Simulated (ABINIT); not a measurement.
# In2S3 (R-3c): a self-consistent loop beyond G0W0, cycle by cycle, part 2 of 2

Aim: iterate the self-energy on In2S3 (R-3c) and follow the gap from cycle to cycle.

ABINIT 10.8.3; PBEsol and many-body steps on it, plane waves. Known limits of the many-body steps: not at the basis limit; exchange with frozen shells missing; mesh may overstate the screening; no spin-orbit coupling; coarse k mesh.

So far. Step 4 (G0W0): The gap on the mesh goes from 0.61 eV to 1.15 eV, a correction of +0.54 eV. Step 5 (QSGW, cycle 1): Against G0W0 in ABINIT (2×2×2 mesh, 169 bands, screening to 87.1 eV, Godby-Needs plasmon pole), the gap moves by +0.112 eV.

## Step 6: Screening, 2×2×2 mesh, 169 bands, screening to 87.1 eV

This step: RPA screening on PBEsol, plane waves, norm-conserving pseudopotentials.

File run.abi:

```
acell 3*1.0 Angstrom
rprim 
  3.280500000020 1.893997558088 5.856666666700
  -3.280500000020 1.893997558088 5.856666666700
  0.000000000000 -3.787995116177 5.856666666700
ntypat 2
znucl 49 16
natom 10
typat 1 1 1 1 2 2 2 2 2 2
xred 
  0.355000000000 0.355000000000 0.355000000000
  0.145000000000 0.145000000000 0.145000000000
  0.645000000000 0.645000000000 0.645000000000
  0.855000000000 0.855000000000 0.855000000000
  0.560000000000 0.940000000000 0.250000000000
  0.250000000000 0.560000000000 0.940000000000
  0.940000000000 0.250000000000 0.560000000000
  0.440000000000 0.060000000000 0.750000000000
  0.750000000000 0.440000000000 0.060000000000
  0.060000000000 0.750000000000 0.440000000000
pp_dirpath "pseudos"
pseudos "In.upf, S.upf"
ecut 31
ngkpt 2 2 2
nshiftk 1
shiftk 0 0 0
kptopt 1
chksymbreak 0
istwfk *1
occopt 1
irdwfk 1
optdriver 3
nband 169
ecuteps 3.2
inclvkb 2
awtr 1
symchi 1
gwcalctyp 28
mbpt_sciss 0.635 eV
nqptdm 1
qptdm 
  0 0 0
indata_prefix "in"
outdata_prefix "out"
tmpdata_prefix "tmp"
```

Command:

```bash
$ OMP_NUM_THREADS=1 mpirun -n 4 abinit run.abi > log
```

Numbers of over 12 decimals in the logs are rounded to 6 here.

The log of the run:

```text
.Version 10.8.3 of ABINIT. v10.8.2 released Aug 2026.

 Symmetries : space group R-3 c (#167); Bravais hR (rhombohedral)
[... echo of the input left out ...]
== DATASET  1 ==================================================================
-   mpi_nproc: 4, omp_nthreads: 1 (-1 if OMP is not activated)

--- !DatasetInfo
iteration_state: {dtset: 1, }
dimensions: {natom: 10, nkpt: 4, mband: 169, nsppol: 1, nspinor: 1, nspden: 1, mpw: 12219, }
cutoff_energies: {ecut:  31.0, pawecutdg:  -1.0, }
electrons: {nelect:   8.80000000E+01, charge:   0.00000000E+00, occopt:   1.00000000E+00, tsmear:   1.00000000E-02, }

 SCREENING: Calculation of the susceptibility and dielectric matrices

 Based on a program developped by R.W. Godby, V. Olevano, G. Onida, and L. Reining.
 Incorporated in ABINIT by V. Olevano, G.-M. Rignanese, and M. Torrent.
.Using double precision arithmetic ; gwpc =  8

[... cell and pseudopotentials left out ...]
--------------------------------------------------------------------------------

 ==== K-mesh for the wavefunctions ====
 Number of points in the irreducible wedge :     4
[... list of points left out ...]
 Together with 12 symmetry operations and time-reversal symmetry
 yields     8 points in the full Brillouin Zone.

 ==== Q-mesh for the screening function ====
 Number of points in the irreducible wedge :     4
[... list of points left out ...]
 Together with 12 symmetry operations and time-reversal symmetry
 yields     8 points in the full Brillouin Zone.

 setmesh: FFT mesh size selected  =    48x   48x   48
          total number of points  =       110592

 vcoul_init : cutoff-mode = AUXILIARY_FUNCTION
 q-points for optical limit:   1
     1)      0.000010    0.000020    0.000030

 Dielectric matrix will be calculated only for some
 selected q points provided by the user through the input variables
 nqptdm and qptdm

- screening: taking advantage of time-reversal symmetry
- Maximum band index for partially occupied states nbvw = 44
- Remaining bands to be divided among processors   nbcw = 125
- Number of bands treated by each node ~31

 rdqps: reading QP wavefunctions of the previous step
        looking for file in_QPS
 file not found, 1st iteration initialized with KS eigenelements

 screening : performing a first self-consistency
 update of the energies in W by a scissor operator
 applying a scissor operator of [eV] :   0.635

 Number of electrons calculated from density =   88.0000; Expected =   88.0000
 average of density, n =  0.059726
 r_s =    1.5870
 omega_plasma =   23.5743 [eV]

 calculating chi0 at frequencies [eV] :
  1    0.000000E+00    0.000000E+00
  2    0.000000E+00    2.357426E+01

--------------------------------------------------------------------------------
  q-point number  1        q = ( 0.000000, 0.000000, 0.000000) [r.l.u.]
--------------------------------------------------------------------------------
[... chi0 elements left out ...]
 For q-point:  0.000010 0.000020 0.000030
  dielectric constant =  26.0882
  dielectric constant without local fields =  27.1367

  Average fulfillment of the sum rule on Im[epsilon] for q-point    1 :     52.84  [%]
[... wings left out ...]
== END DATASET(S) ==============================================================
================================================================================

 -outvars: echo values of variables after computation  --------
           etotal      0.0000000000E+00
            nband         169
             nkpt           4
          spgroup         167
 [... the other variables as echoed above ...]

 Calculation completed.
```

Elapsed: 1.8 min, on 4 MPI ranks of Arm Neoverse V1, shared host; peak memory 3.1 GiB.

This step gave:

```
ε∞ with local fields, on this mesh, along the program's q direction : 26.09
the same without local fields                                       : 27.14
plasma frequency                                                    : 23.57 eV
plane waves in the screening matrix                                 : 405
```

This screening uses the functional's bands under a rigid shift, the mean opening of the cycle before.

## Step 7: Screening, 2×2×2 mesh, 169 bands, screening to 87.1 eV

This step: RPA screening on PBEsol from quasiparticle energies and orbitals, plane waves, norm-conserving pseudopotentials.

Changes to run.abi since step 6:

```diff
@@ -37,7 +37,9 @@
 symchi 1
+irdqps 1
 gwcalctyp 28
-mbpt_sciss 0.635 eV
-nqptdm 1
+nqptdm 3
 qptdm 
-  0 0 0
+  0.5000000000 0.0000000000 0.0000000000
+  0.5000000000 0.5000000000 0.0000000000
+  0.5000000000 0.5000000000 0.5000000000
 indata_prefix "in"
```

File mrgscr.stdin:

```
2
merged
q0_SCR
out_SCR
1
```

Command:

```bash
$ OMP_NUM_THREADS=1 mpirun -n 4 abinit run.abi > log; mrgscr < mrgscr.stdin
```

The log of the run:

```text
.Version 10.8.3 of ABINIT. v10.8.2 released Aug 2026.

 Symmetries : space group R-3 c (#167); Bravais hR (rhombohedral)
[... echo of the input left out ...]
== DATASET  1 ==================================================================
-   mpi_nproc: 4, omp_nthreads: 1 (-1 if OMP is not activated)

--- !DatasetInfo
iteration_state: {dtset: 1, }
dimensions: {natom: 10, nkpt: 4, mband: 169, nsppol: 1, nspinor: 1, nspden: 1, mpw: 12219, }
cutoff_energies: {ecut:  31.0, pawecutdg:  -1.0, }
[...]
q-point number  1        q = ( 0.500000, 0.000000, 0.000000) [r.l.u.]
--------------------------------------------------------------------------------
[... chi0 elements left out ...]
  Average fulfillment of the sum rule on Im[epsilon] for q-point    2 :     57.57  [%]

--------------------------------------------------------------------------------
  q-point number  2        q = ( 0.500000, 0.500000, 0.000000) [r.l.u.]
--------------------------------------------------------------------------------
[... chi0 elements left out ...]
  Average fulfillment of the sum rule on Im[epsilon] for q-point    3 :     56.71  [%]

 [... 1 further q-points ...]
```

It took 51 s on 4 MPI ranks; peak memory 2.6 GiB.

This step gave:

* plasma frequency: 23.57 eV
* plane waves in the screening matrix: 405

This screening reads the quasiparticle levels of the cycle before.

## Step 8: QSGW, cycle 2

The corrected levels of the last cycle go back in.

This step: QSGW on PBEsol, plane waves, norm-conserving pseudopotentials.

Changes to run.abi since step 7:

```diff
@@ -31,12 +31,10 @@
 irdwfk 1
-optdriver 3
+optdriver 4
 nband 169
-ecuteps 3.2
-inclvkb 2
-awtr 1
-symchi 1
-irdqps 1
 gwcalctyp 28
-nqptdm 3
-qptdm 
+ecutsigx 31
+symsigma 0
+nkptgw 4
+kptgw 
+  0.0000000000 0.0000000000 0.0000000000
   0.5000000000 0.0000000000 0.0000000000
@@ -44,2 +42,11 @@
   0.5000000000 0.5000000000 0.5000000000
+bdgw 
+  27 54
+  27 54
+  27 54
+  27 54
+ecuteps 3.2
+irdscr 1
+ppmodel 1
+irdqps 1
 indata_prefix "in"
```

Command:

```bash
$ OMP_NUM_THREADS=1 mpirun -n 4 abinit run.abi > log
```

The log of the run:

```text
.Version 10.8.3 of ABINIT. v10.8.2 released Aug 2026.

 Symmetries : space group R-3 c (#167); Bravais hR (rhombohedral)
[... echo of the input left out ...]
== DATASET  1 ==================================================================
-   mpi_nproc: 4, omp_nthreads: 1 (-1 if OMP is not activated)

--- !DatasetInfo
iteration_state: {dtset: 1, }
dimensions: {natom: 10, nkpt: 4, mband: 169, nsppol: 1, nspinor: 1, nspden: 1, mpw: 12219, }
cutoff_energies: {ecut:  31.0, pawecutdg:  -1.0, }
[...]
.  kptgw no:  2; Maximum DeltaE = (  -0.039   0.000) for band index:  2
.  kptgw no:  3; Maximum DeltaE = (  -0.062   0.000) for band index:  5
.  kptgw no:  4; Maximum DeltaE = (  -0.084   0.003) for band index:  1

== END DATASET(S) ==============================================================
================================================================================

 -outvars: echo values of variables after computation  --------
           etotal      0.0000000000E+00
            nband         169
             nkpt           4
          spgroup         167
 [... the other variables as echoed above ...]

 Calculation completed.
```

It took 3.6 min on 4 MPI ranks; peak memory 4.7 GiB.

This step gave:

* quasiparticle gap on the mesh: 1.299 eV
* gap of the density functional on the mesh: 0.6106 eV
* k of the valence top: 0.5, 0, 0
* k of the conduction bottom: 0, 0, 0
* least direct quasiparticle gap on the computed points: 1.409 eV

Against the cycle before, the gap moves by +0.039 eV.

## Step 9: Screening, 2×2×2 mesh, 169 bands, screening to 87.1 eV

This step: RPA screening on PBEsol, plane waves, norm-conserving pseudopotentials.

Changes to run.abi since step 8:

```diff
@@ -31,22 +31,13 @@
 irdwfk 1
-optdriver 4
+optdriver 3
 nband 169
+ecuteps 3.2
+inclvkb 2
+awtr 1
+symchi 1
 gwcalctyp 28
-ecutsigx 31
-symsigma 0
-nkptgw 4
-kptgw 
-  0.0000000000 0.0000000000 0.0000000000
-  0.5000000000 0.0000000000 0.0000000000
-  0.5000000000 0.5000000000 0.0000000000
-  0.5000000000 0.5000000000 0.5000000000
-bdgw 
-  27 54
-  27 54
-  27 54
-  27 54
-ecuteps 3.2
-irdscr 1
-ppmodel 1
-irdqps 1
+mbpt_sciss 0.674 eV
+nqptdm 1
+qptdm 
+  0 0 0
 indata_prefix "in"
```

The log of the run:

```text
.Version 10.8.3 of ABINIT. v10.8.2 released Aug 2026.

 Symmetries : space group R-3 c (#167); Bravais hR (rhombohedral)
[... echo of the input left out ...]
== DATASET  1 ==================================================================
-   mpi_nproc: 4, omp_nthreads: 1 (-1 if OMP is not activated)

--- !DatasetInfo
iteration_state: {dtset: 1, }
dimensions: {natom: 10, nkpt: 4, mband: 169, nsppol: 1, nspinor: 1, nspden: 1, mpw: 12219, }
cutoff_energies: {ecut:  31.0, pawecutdg:  -1.0, }
[...]
[... chi0 elements left out ...]
 For q-point:  0.000010 0.000020 0.000030
  dielectric constant =  25.5536
  dielectric constant without local fields =  26.5733

  Average fulfillment of the sum rule on Im[epsilon] for q-point    1 :     52.95  [%]
[... wings left out ...]
== END DATASET(S) ==============================================================
================================================================================

 -outvars: echo values of variables after computation  --------
           etotal      0.0000000000E+00
            nband         169
             nkpt           4
          spgroup         167
 [... the other variables as echoed above ...]

 Calculation completed.
```

It took 1.8 min on 4 MPI ranks; peak memory 3.1 GiB.

This step gave:

| Item | Value |
| --- | --- |
| ε∞ with local fields, on this mesh, along the program's q direction | 25.55 |
| the same without local fields | 26.57 |
| plasma frequency | 23.57 eV |
| plane waves in the screening matrix | 405 |

This screening uses the functional's bands under a rigid shift, the mean opening of the cycle before.

## Step 10: Screening, 2×2×2 mesh, 169 bands, screening to 87.1 eV

This step: RPA screening on PBEsol from quasiparticle energies and orbitals, plane waves, norm-conserving pseudopotentials.

Changes to run.abi since step 9:

```diff
@@ -37,7 +37,9 @@
 symchi 1
+irdqps 1
 gwcalctyp 28
-mbpt_sciss 0.674 eV
-nqptdm 1
+nqptdm 3
 qptdm 
-  0 0 0
+  0.5000000000 0.0000000000 0.0000000000
+  0.5000000000 0.5000000000 0.0000000000
+  0.5000000000 0.5000000000 0.5000000000
 indata_prefix "in"
```

mrgscr.stdin is that of step 7.

Command:

```bash
$ OMP_NUM_THREADS=1 mpirun -n 4 abinit run.abi > log; mrgscr < mrgscr.stdin
```

The log of the run:

```text
.Version 10.8.3 of ABINIT. v10.8.2 released Aug 2026.

 Symmetries : space group R-3 c (#167); Bravais hR (rhombohedral)
[... echo of the input left out ...]
== DATASET  1 ==================================================================
-   mpi_nproc: 4, omp_nthreads: 1 (-1 if OMP is not activated)

--- !DatasetInfo
iteration_state: {dtset: 1, }
dimensions: {natom: 10, nkpt: 4, mband: 169, nsppol: 1, nspinor: 1, nspden: 1, mpw: 12219, }
cutoff_energies: {ecut:  31.0, pawecutdg:  -1.0, }
[...]
q-point number  1        q = ( 0.500000, 0.000000, 0.000000) [r.l.u.]
--------------------------------------------------------------------------------
[... chi0 elements left out ...]
  Average fulfillment of the sum rule on Im[epsilon] for q-point    2 :     57.71  [%]

--------------------------------------------------------------------------------
  q-point number  2        q = ( 0.500000, 0.500000, 0.000000) [r.l.u.]
--------------------------------------------------------------------------------
[... chi0 elements left out ...]
  Average fulfillment of the sum rule on Im[epsilon] for q-point    3 :     56.84  [%]

 [... 1 further q-points ...]
```

It took 52 s on 4 MPI ranks; peak memory 2.6 GiB; 3.5 min of CPU time.

This step gave:

* plasma frequency: 23.57 eV
* plane waves in the screening matrix: 405

This screening reads the quasiparticle levels of the cycle before.

## Step 11: QSGW, cycle 3

This step: QSGW on PBEsol, plane waves, norm-conserving pseudopotentials.

Changes to run.abi since step 10:

```diff
@@ -31,12 +31,10 @@
 irdwfk 1
-optdriver 3
+optdriver 4
 nband 169
-ecuteps 3.2
-inclvkb 2
-awtr 1
-symchi 1
-irdqps 1
 gwcalctyp 28
-nqptdm 3
-qptdm 
+ecutsigx 31
+symsigma 0
+nkptgw 4
+kptgw 
+  0.0000000000 0.0000000000 0.0000000000
   0.5000000000 0.0000000000 0.0000000000
@@ -44,2 +42,11 @@
   0.5000000000 0.5000000000 0.5000000000
+bdgw 
+  27 54
+  27 54
+  27 54
+  27 54
+ecuteps 3.2
+irdscr 1
+ppmodel 1
+irdqps 1
 indata_prefix "in"
```

Command:

```bash
$ OMP_NUM_THREADS=1 mpirun -n 4 abinit run.abi > log
```

The log of the run:

```text
.Version 10.8.3 of ABINIT. v10.8.2 released Aug 2026.

 Symmetries : space group R-3 c (#167); Bravais hR (rhombohedral)
[... echo of the input left out ...]
== DATASET  1 ==================================================================
-   mpi_nproc: 4, omp_nthreads: 1 (-1 if OMP is not activated)

--- !DatasetInfo
iteration_state: {dtset: 1, }
dimensions: {natom: 10, nkpt: 4, mband: 169, nsppol: 1, nspinor: 1, nspden: 1, mpw: 12219, }
cutoff_energies: {ecut:  31.0, pawecutdg:  -1.0, }
[...]
.  kptgw no:  2; Maximum DeltaE = (   0.008   0.009) for band index:  4
.  kptgw no:  3; Maximum DeltaE = (  -0.001  -0.001) for band index:  5
.  kptgw no:  4; Maximum DeltaE = (   0.000  -0.000) for band index:  2

== END DATASET(S) ==============================================================
================================================================================

 -outvars: echo values of variables after computation  --------
           etotal      0.0000000000E+00
            nband         169
             nkpt           4
          spgroup         167
 [... the other variables as echoed above ...]

 Calculation completed.
```

It took 3.6 min on 4 MPI ranks; peak memory 4.7 GiB.

This step gave:

```
quasiparticle gap on the mesh                         : 1.298 eV
gap of the density functional on the mesh             : 0.6106 eV
k of the valence top                                  : 0.5, 0, 0
k of the conduction bottom                            : 0, 0, 0
least direct quasiparticle gap on the computed points : 1.404 eV
```

Against the cycle before, the gap moves by −0.001 eV.

## Step 12: Side by side

Times are wall times on 4 MPI ranks of Arm Neoverse V1, shared host, good to a factor of about two. A run's time includes the screening step that it read.

```csv
run,mesh,bands,screening cutoff (eV),DFT gap (eV),gap on the mesh (eV),direct (eV),ε∞ used,time
G0W0,2×2×2,169,87.1,0.611,1.148,1.286,41.59,3 min
"QSGW, cycle 1",2×2×2,169,87.1,0.611,1.260,1.357,41.59,6.7 min
"QSGW, cycle 2",2×2×2,169,87.1,0.611,1.299,1.409,26.09,6.3 min
"QSGW, cycle 3",2×2×2,169,87.1,0.611,1.298,1.404,25.55,6.3 min
```

## Step 13: Results

```
G0W0          : 1.148 eV
QSGW, cycle 1 : 1.260 eV
QSGW, cycle 2 : 1.299 eV
QSGW, cycle 3 : 1.298 eV
known limits  : not at the basis limit; exchange with frozen shells missing; mesh may overstate the screening; no spin-orbit coupling; coarse k mesh
```

In words: Only the bands that the input lists are updated; the others, empty or deep, keep the functional's energies or take a rigid shift. QSGW ends at 1.30 eV, +0.15 eV from G0W0, after 3 cycles that took 17 min beside the first screening; the last moved the gap by 0.001 eV. Bands and cutoff are finite, so the gap is not at the basis limit. The miss can reach some tenths of an eV and take either sign; the mesh is an error of its own. A denser mesh or path gives a starting gap of 0.45 eV: the GW mesh misses a band edge, so its gaps are not the fundamental one. The 2×2×2 mesh is coarse for this cell, which bears on the long-range parts of exchange and screening. The norm-conserving file of at least one element keeps a d shell over frozen s and p shells of the same row. Exchange with those shells is missing from the self-energy, an error of 0.3 to 0.9 eV in cases checked, whose sign depends on which edge lies on those atoms. The RPA ε∞ on this mesh reaches over 25; with a narrow direct gap a coarse mesh can overstate it, and the correction is then too small. In the updated screening the q = 0 part is built from Kohn-Sham bands under a rigid shift, the other q from the quasiparticle levels. The many-body steps are scalar-relativistic: spin-orbit coupling is not in them.

[Paths, hosts, dates, memory and timing lines, banners, echoed tables and standing remarks are left out of the program output.]

[Logs are printed without paths, hosts, clocks, repeated set-up lines and the standing remarks that a program may print on its own settings, such as how far it seeks lower states.]

[Runs of the session that timed out or met a known fault of the program may be left out.]

[Hosts, paths, dates, database ids (printed as entryN), source tags and the programs' standing remarks are cut or masked in the printed files.]

[G0W0 gaps are taken among the corrected bands and points alone; a level outside them can change the order at an edge.]

[Where the unnamed code stands beside ABINIT at settings called matched, ABINIT's density can come from a denser mesh and the files from another edition; pairs whose starting gaps differed by over 0.03 eV were left out, so agreement reads better than it is.]
